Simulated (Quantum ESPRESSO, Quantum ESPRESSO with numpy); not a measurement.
## CdSe: pressure against V/V0, fitted and tested on a withheld row

System: CdSe, 1 Cd and 1 Se in the cell, space group F-43m. Cell as run: a = 4.303, b = 4.303, c = 4.303 Å, angles 60.0, 60.0, 60.0°, 2 atoms. From the study “CdSe: band edges against volume”.

Method: DFT PBEsol, scalar-relativistic, plane waves, GBRV ultrasoft pseudopotentials (Quantum ESPRESSO 7.5). Settings shared by all rows: cutoff 40 Ry, 8×8×8 k-mesh. A parabola through the 5 volumes nearest rest with the conduction minimum at Γ gives dE_g/dlnV = -1.88 eV at V/V0 = 1, and the pressures give a bulk modulus of 53 GPa there, so the gap moves by 36 meV/GPa. Semilocal functionals usually give gaps that are too small, and light masses that are too light along with them. Spin–orbit coupling is left out, which can shift and split bands of the heavier elements.

Symmetry fixes shape and sites; hole masses are thermal values and scatter by a few per cent.

The table, with one value held back:

```csv
V/V0,pressure (GPa)
0.88,8.99
0.91,6.11
0.94,3.69
0.96,2.30
0.98,1.05
1,-0.06
1.02,-1.05
1.04,?
1.06,-2.72
```

**Question.** What pressure should the row at V/V0 = 1.04 hold? Fit a suitable law to the other rows.

**Law.** The bulk modulus is B = −dP/d ln V, and it changes with volume, so the pressure is fitted as a parabola in u = ln(V/0.98). In symbols, P = c0 + c1 u + c2 u², with pressure in GPa.

**Fit.** Least squares on 8 rows gives c0 = 1.0386, c1 = -58.5207 and c2 = 139.987.

```csv
V/V0,u,computed,fit,computed − fit
0.88,-0.10763,8.99,8.959,0.031
0.91,-0.074108,6.11,6.144,-0.034
0.94,-0.041673,3.69,3.720,-0.030
0.96,-0.020619,2.30,2.305,-0.005
0.98,0,1.05,1.039,0.011
1,0.020203,-0.06,-0.087,0.027
1.02,0.040005,-1.05,-1.079,0.029
1.06,0.078472,-2.72,-2.692,-0.028
```

At V = 0.98, where u = 0, the slope gives B = −dP/d ln V = 58.5 GPa. The fit crosses zero pressure at u = 0.0186, V = 0.9984.

**Prediction.** At V/V0 = 1.04, u = 0.059423, so the law predicts -1.945 GPa. The computed value is -1.94 GPa, within one unit of its last digit of the prediction. The row lies between fitted rows, so this is an interpolation. The miss is of the size of the rounding of the printed values.

Wall times in the study that this comes from, which may hold more runs than are used here (Quantum ESPRESSO's pw.x, PBEsol, CdSe, 2 atoms, cutoff 40 Ry), all on 4 MPI ranks of Arm Neoverse V2, shared host:

| run | k-mesh | dense mesh | runs | wall time |
| --- | --- | --- | --- | --- |
| SCF | 6×6×6 | – | 1 | 3.1 s |
| cell relaxation | 8×8×8 | – | 1 | 25 s |
| SCF | 8×8×8 | – | 10 | 3.7 to 6.5 s each |
| states at fixed density | 14×14×14 | 14×14×14 | 9 | 8.7 to 16 s each |
| bands at fixed density | – | – | 18 | 4.7 to 17 s each |

Each time is that of one step. Some steps read the files of earlier runs, which need not all be listed here.

[Launcher and loader lines and one remark on files are left out of these logs.]

[Logs are printed without paths, hosts, clocks, repeated set-up lines and the standing remarks that a program may print on its own settings, such as how far it seeks lower states.]

[Hosts, paths, dates, database ids (printed as entryN), source tags and the programs' standing remarks are cut or masked in the printed files.]
